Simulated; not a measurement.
# Ta3N5 (Cmcm): band gap by G0W0 on r2SCAN, part 2 of 3

How far does one-shot GW move the r2SCAN gap of Ta3N5 (Cmcm)?

r2SCAN, then G0W0 on it, plane waves, PAW. Known limits of the many-body steps: finite bands, screening cutoff and k mesh; no spin-orbit coupling in G0W0.

So far. Step 2 (The r2SCAN band structure): Over mesh and path the gap is 1.545 eV, from k = (0.143, 0.143, 0.000) to k = (-0.500, 0.500, 0.000). The least direct gap found is 1.805 eV, at k = (-0.250, 0.250, 0.000). On the 6×6×2 mesh alone the same run gives 1.592 eV, so that mesh misses an edge of r2SCAN: 1.592 − 1.545 = +0.047 eV.

**3. One-shot GW**

G0W0 replaces the xc potential by a self-energy built once from the orbitals of the start. Levels are corrected in the window of bands that the input names, at points of the mesh.

This step: G0W0 on r2SCAN, plane waves, PAW.

Contents of input.yaml:

```yaml
crystal:
  lattice:
    - [1.9431, -5.1059, 0.0]
    - [1.9431, 5.1059, 0.0]
    - [0.0, 0.0, 10.2624]
  atoms:
    - { symbol: Ta, position: [0.8029, 0.1971, 0.25] }
    - { symbol: Ta, position: [0.1971, 0.8029, 0.75] }
    - { symbol: Ta, position: [0.86545, 0.13455, 0.55906] }
    - { symbol: Ta, position: [0.13455, 0.86545, 0.05906] }
    - { symbol: Ta, position: [0.13455, 0.86545, 0.44094] }
    - { symbol: Ta, position: [0.86545, 0.13455, 0.94094] }
    - { symbol: "N", position: [0.23678, 0.76322, 0.25] }
    - { symbol: "N", position: [0.76322, 0.23678, 0.75] }
    - { symbol: "N", position: [0.95299, 0.04701, 0.11949] }
    - { symbol: "N", position: [0.04701, 0.95299, 0.61949] }
    - { symbol: "N", position: [0.04701, 0.95299, 0.88051] }
    - { symbol: "N", position: [0.95299, 0.04701, 0.38051] }
    - { symbol: "N", position: [0.69138, 0.30862, 0.07378] }
    - { symbol: "N", position: [0.30862, 0.69138, 0.57378] }
    - { symbol: "N", position: [0.30862, 0.69138, 0.92622] }
    - { symbol: "N", position: [0.69138, 0.30862, 0.42622] }
kpoints:
  mp_grid: { grid: [4, 4, 2] }
hamiltonian:
  xc: r2scan
scf:
  occupations: { method: fixed }
gw:
  n_empty_bands: 1024
  ecut_chi: 170.0
  qp_bands: [v4, c4]
  qp_kpoints: band_edges
  screening: { model: contour_deformation }
```

Launch:

```sh
dft run input.yaml --threads 3 --pin off --max-ram 92160MiB --backend cuda --events-out ev --progress --plain --runs-dir out --devices 1 --max-vram 13GiB
```

Numbers of over 12 decimals in the logs are rounded to 6 here.

Output:

```text
GPUs: using 1 of 1 available (devices: 1).
[...]
GPU FFT provider: cuFFT
GPU libraries: cuBLAS 13.8.2, cuFFT 12.4.0, cuSOLVER 12.3.4
Crystal: 16 atoms, lattice volume = 203.632 Å³
Basis set: ecut = 500 eV, 5109 PW (Γ), exchange–correlation on 160×160×300 points (64 copies of the dense FFT grid, shifted against one another)
Bands: 80, of which v1, the nominal top of the filled ones, is band 64 counted from 1 (63 counted from 0)
Symmetry: 8 space group operations
[...]
k-points: 14 of 32
[...]
GPU buffer pool allocated for 120000 grid points (all kernels)
[...]
SCF iter   1: F=—  HF=-63534.127564 eV  |F-HF|=—  |Δ(HF+E_count)|=         —  Δρ=1.31e-2  dr2=3.84e-1  dr2_τ=1.48e0  ethr=1.77e-3  ⟨swp⟩=5.0  Hψ=3961  notcnv=0  defer=183
[...]
SCF iter   8: F=-63534.352776 eV  HF=-63534.352776 eV  |F-HF|=1.33e-8  |Δ(HF+E_count)|=   3.01e-7  Δρ=5.54e-6  dr2=9.49e-8  dr2_τ=1.44e-8  ethr=7.81e-11  ⟨swp⟩=12.4  Hψ=4482  notcnv=0
SCF 1 converged in 8 iterations: F = -63534.352776 eV  dr2 = 9.49e-8
[...]
NSCF: frozen V_eff on 14 k-points
the band table was solved once the SCF had ended and its energy, with any forces and stress, was formed, with the checks that follow a solve (4500 applications of the Hamiltonian). They found nothing against the state; the energy, forces and stress were not computed again (output.eigenvalues in the input reference)
[...]
G₀W₀ screening: q 1/14
[... further progress lines ...]
[...]
SCF converged after 8 iterations
Free energy (F): -63534.352776 eV
[...]
Internal energy: -63534.352776 eV  (E = F + TS)
E sigma→0 (E₀):  -63534.352776 eV
Fermi energy:    11.714369 eV
[...]
--- Band table (eV; the first three rows and the last of 14) ---
  k-point 0: bands = [... 60 lower, 10.8812, 11.1816, 11.4232, 11.7144, 13.5369, 13.8303, 14.2188, 14.5584, ... 12 higher]
  k-point 1: bands = [... 60 lower, 10.9728, 10.9728, 11.1652, 11.1652, 13.7059, 13.7059, 14.5992, 14.5992, ... 12 higher]
  k-point 2: bands = [... 60 lower, 10.7957, 10.9633, 11.1036, 11.6243, 14.0437, 14.6461, 14.7940, 14.9784, ... 12 higher]
  k-point 13: bands = [... 60 lower, 10.5070, 10.5070, 11.1057, 11.1057, 13.6557, 13.6557, 14.7747, 14.7747, ... 12 higher]
--- G₀W₀: contour deformation, 7 samples at zero and on the imaginary axis and 1 off it, 32 q-points, 1024 empty bands' worth ---
  eigenvalues of the whole cell's RPA ε∞ on this k-mesh (on a slab, of 1 + 4πα/V) = 8.9501, 9.0321, 10.4084; static W/v taken at q = 0 is 0.104146
  gw.qp_kpoints: band_edges: 13 of 14 stored k-points solved, in 1 pass; an edge of the gap read off the rows below is read off those points alone
    valence top: of the k-points left out ik 7 came nearest to being solved in a further pass, in band 64 (counted from 1, as in the quasiparticle table): it holds the edge there only if its correction is more favourable than any solved in that band by at least 0.860 eV; those differ by 0.066 eV
    conduction bottom: of the k-points left out ik 7 came nearest to being solved in a further pass, in band 65 (counted from 1, as in the quasiparticle table): it holds the edge there only if its correction is more favourable than any solved in that band by at least 1.067 eV; those differ by 0.073 eV
    ik  band        ε_KS         Σx   Σc(E_QP)       V_xc       Z   E_QP_lin       E_QP  E_QP is
     0    61     10.8812   -21.2752     2.7304   -18.3941  0.7543    10.7302    10.7305  root
     0    62     11.1816   -21.6952     2.7602   -18.8222  0.7545    11.0685    11.0688  root
     0    63     11.4232   -22.5613     2.7982   -19.6687  0.7614    11.3286    11.3288  root
     0    64     11.7144   -21.5026     2.3656   -19.0567  0.7606    11.6339    11.6341  root
     0    65     13.5369   -13.2872    -4.7939   -18.3830  0.7843    13.8401    13.8388  root
     0    66     13.8303   -13.7054    -4.6882   -18.7172  0.7810    14.1554    14.1539  root
     0    67     14.2188   -13.5237    -4.7467   -18.6035  0.7808    14.5536    14.5520  root
     0    68     14.5584   -13.2366    -5.2637   -18.8393  0.7727    14.8993    14.8973  root
     1    61     10.9728   -21.6480     2.7936   -18.7298  0.7539    10.8479    10.8482  root
     1    62     10.9728   -21.6480     2.7936   -18.7298  0.7539    10.8479    10.8482  root
     1    63     11.1652   -21.9389     2.7630   -19.0471  0.7597    11.0361    11.0364  root
     1    64     11.1652   -21.9389     2.7630   -19.0471  0.7597    11.0361    11.0364  root
     1    65     13.7059   -13.6393    -4.6843   -18.6401  0.7820    14.0237    14.0224  root
     1    66     13.7059   -13.6393    -4.6843   -18.6401  0.7820    14.0237    14.0224  root
     1    67     14.5992   -13.4374    -4.8246   -18.6080  0.7779    14.9470    14.9452  root
     1    68     14.5992   -13.4374    -4.8246   -18.6080  0.7779    14.9470    14.9452  root
     2    61     10.7957   -21.3259     2.7795   -18.4003  0.7533    10.6494    10.6497  root
     2    62     10.9633   -20.7896     2.4225   -18.2348  0.7557    10.8308    10.8311  root
     2    63     11.1036   -21.3813     2.6771   -18.5783  0.7556    10.9775    10.9777  root
     2    64     11.6243   -21.5710     2.5233   -18.9422  0.7589    11.5187    11.5189  root
     2    65     14.0437   -13.4609    -4.6760   -18.4608  0.7835    14.3690    14.3675  root
     2    66     14.6461   -13.6279    -4.8102   -18.7945  0.7732    15.0045    15.0024  root
     2    67     14.7940   -12.8460    -4.8586   -18.0188  0.7800    15.1098    15.1083  root
     2    68     14.9784   -13.9282    -4.9753   -19.2908  0.7699    15.3682    15.3656  root
     3    61     10.7775   -21.1633     2.6084   -18.4021  0.7559    10.6243    10.6246  root
     3    62     10.7775   -21.1633     2.6084   -18.4021  0.7559    10.6243    10.6246  root
     3    63     11.3019   -21.3922     2.6428   -18.6336  0.7561    11.1860    11.1862  root
     3    64     11.3019   -21.3922     2.6428   -18.6336  0.7561    11.1860    11.1862  root
     3    65     14.4951   -13.5779    -4.7146   -18.6404  0.7781    14.8447    14.8429  root
     3    66     14.4951   -13.5779    -4.7146   -18.6404  0.7781    14.8447    14.8429  root
     3    67     14.7827   -13.6533    -5.0021   -19.0181  0.7710    15.1477    15.1454  root
     3    68     14.7827   -13.6533    -5.0021   -19.0181  0.7710    15.1477    15.1454  root
     4    61     10.6308   -20.5158     2.7663   -17.5622  0.7518    10.4430    10.4436  root
     4    62     10.6751   -20.1383     2.6141   -17.3568  0.7493    10.5072    10.5077  root
     4    63     11.1524   -21.1787     2.5011   -18.5434  0.7567    11.0180    11.0182  root
     4    64     11.3295   -21.2999     2.6024   -18.5820  0.7569    11.2137    11.2140  root
     4    65     13.8455   -13.2712    -4.5721   -18.1518  0.7858    14.1552    14.1539  root
     4    66     13.8911   -12.5911    -4.5910   -17.4658  0.7891    14.1759    14.1748  root
     4    67     14.7334   -13.8232    -5.0524   -19.2688  0.7782    15.1290    15.1265  root
     4    68     15.0490   -13.4194    -5.1197   -18.9065  0.7759    15.4186    15.4163  root
[...]
12    65     13.3077   -13.0127    -4.7561   -18.0440  0.7874    13.5839    13.5829  root
    12    66     13.9455   -13.4969    -4.7636   -18.5806  0.7783    14.2670    14.2655  root
    12    67     14.4348   -12.9961    -4.4583   -17.7750  0.7814    14.7568    14.7555  root
    12    68     15.0538   -13.9279    -5.2986   -19.5954  0.7625    15.4252    15.4227  root
    13    61     10.5070   -21.4218     2.9418   -18.2957  0.7513    10.3220    10.3225  root
    13    62     10.5070   -21.4218     2.9418   -18.2957  0.7513    10.3220    10.3225  root
    13    63     11.1057   -21.6018     2.7331   -18.7528  0.7552    10.9896    10.9899  root
    13    64     11.1057   -21.6018     2.7331   -18.7528  0.7552    10.9896    10.9899  root
    13    65     13.6557   -13.4783    -4.6617   -18.4430  0.7819    13.9599    13.9587  root
    13    66     13.6557   -13.4783    -4.6617   -18.4430  0.7819    13.9599    13.9587  root
    13    67     14.7747   -13.2426    -4.6415   -18.2378  0.7774    15.1302    15.1284  root
    13    68     14.7747   -13.2426    -4.6415   -18.2378  0.7774    15.1302    15.1284  root
```

The job ended after 4.3 min (1 × NVIDIA H100 80GB HBM3 (shared by 6 runs) with 3 threads of AMD EPYC 7R13 (Zen 3), shared host; peak memory 5.1 GiB; 7.3 min of CPU time).

Numbers from this step:

```
bands summed                                    : 1088
RPA ε∞ on this mesh (eigenvalues)               : 8.950, 9.032, 10.41
plane waves in the screening matrix             : 1023
q-points in the mesh                            : 32
G0W0 gap over the corrected points              : 1.949 eV
k of the valence top                            : 0, 0, 0
k of the conduction bottom                      : -0.5, -0.5, 0
starting gap on the mesh                        : 1.593 eV
Z at the valence top                            : 0.7606
Z at the conduction bottom                      : 0.7874
least direct G0W0 gap over the corrected points : 2.174 eV
```

Over 13 of 14 irreducible mesh points the G0W0 gap is 1.949 eV, from k = Γ to k = (-0.500, -0.500, 0.000). The r2SCAN gap of this run on the mesh is 1.593 eV. The two states that bound the G0W0 gap lie that far apart at the start, so the correction of the gap is 1.949 − 1.593 = +0.356 eV. The start of this run differs from the step before in mesh (6×6×2 and 4×4×2).

Labels follow the order of the start: v1 is the top filled band, c1 the lowest empty one; levels that stay degenerate share a row, the window can cut a multiplet, doubted levels are not marked in this list, bands outside the window were not corrected, and the list may be a part of the corrected levels. Levels before and after the correction, in eV, zero at the valence-band top of each column:

```csv
,conduction bottom,valence top
Kohn-Sham,1.59,0.00
G0W0,1.95,0.00
```

```csv
,level,occupation,energy (eV)
Kohn-Sham,Γ v3,2,-0.533
Kohn-Sham,Γ v2,2,-0.291
Kohn-Sham,Γ v1,2,0.000
Kohn-Sham,Γ c1,0,1.823
Kohn-Sham,Γ c2,0,2.116
Kohn-Sham,Γ c3,0,2.504
Kohn-Sham,(-0.5 -0.5 0) v3,2,-0.939
Kohn-Sham,(-0.5 -0.5 0) v2,2,-0.799
Kohn-Sham,(-0.5 -0.5 0) v1,2,-0.305
Kohn-Sham,(-0.5 -0.5 0) c1,0,1.593
Kohn-Sham,(-0.5 -0.5 0) c2,0,2.231
Kohn-Sham,(-0.5 -0.5 0) c3,0,2.720
G0W0,Γ v3,2,-0.565
G0W0,Γ v2,2,-0.305
G0W0,Γ v1,2,0.000
G0W0,Γ c1,0,2.205
G0W0,Γ c2,0,2.520
G0W0,Γ c3,0,2.918
G0W0,(-0.5 -0.5 0) v3,2,-0.947
G0W0,(-0.5 -0.5 0) v2,2,-0.863
G0W0,(-0.5 -0.5 0) v1,2,-0.329
G0W0,(-0.5 -0.5 0) c1,0,1.949
G0W0,(-0.5 -0.5 0) c2,0,2.631
G0W0,(-0.5 -0.5 0) c3,0,3.121
```

The parts of the quasiparticle energy for the two states that bound the G0W0 gap, in eV on the run's own scale (QP = start + Σx + Σc − Vxc, with Σc at the quasiparticle energy):

```csv
edge,k,band,start,Σx,Σc,Vxc,Z,QP
valence top,Γ,64,11.714,−21.503,2.366,−19.057,0.761,11.634
conduction bottom,"(-0.500, -0.500, 0.000)",65,13.308,−13.013,−4.756,−18.044,0.787,13.583
```

[end of part 2 of 3]

[Paths, hosts, dates, memory and timing lines, banners, echoed tables and standing remarks are left out of the program output.]

[Logs are printed without paths, hosts, clocks, repeated set-up lines and the standing remarks that a program may print on its own settings, such as how far it seeks lower states.]

[Runs of the session that timed out or met a known fault of the program may be left out.]

[Cells called generated may have been cut or substituted from an entry of the Crystallography Open Database or the Materials Project.]

[Hosts, paths, dates, database ids (printed as entryN), source tags and the programs' standing remarks are cut or masked in the printed files.]

[Where an RPA ε∞ is given, it is that of the G0W0 mesh and is not shown converged in it. Names of k-points follow the symmetry that the program found, which can be lower than the space group named. Band edges on a path are those of the sampled points; other points can move an edge, and change direct to indirect where valleys lie close.]

[Hybrid gaps are those of their k-mesh and are not shown converged in it.]
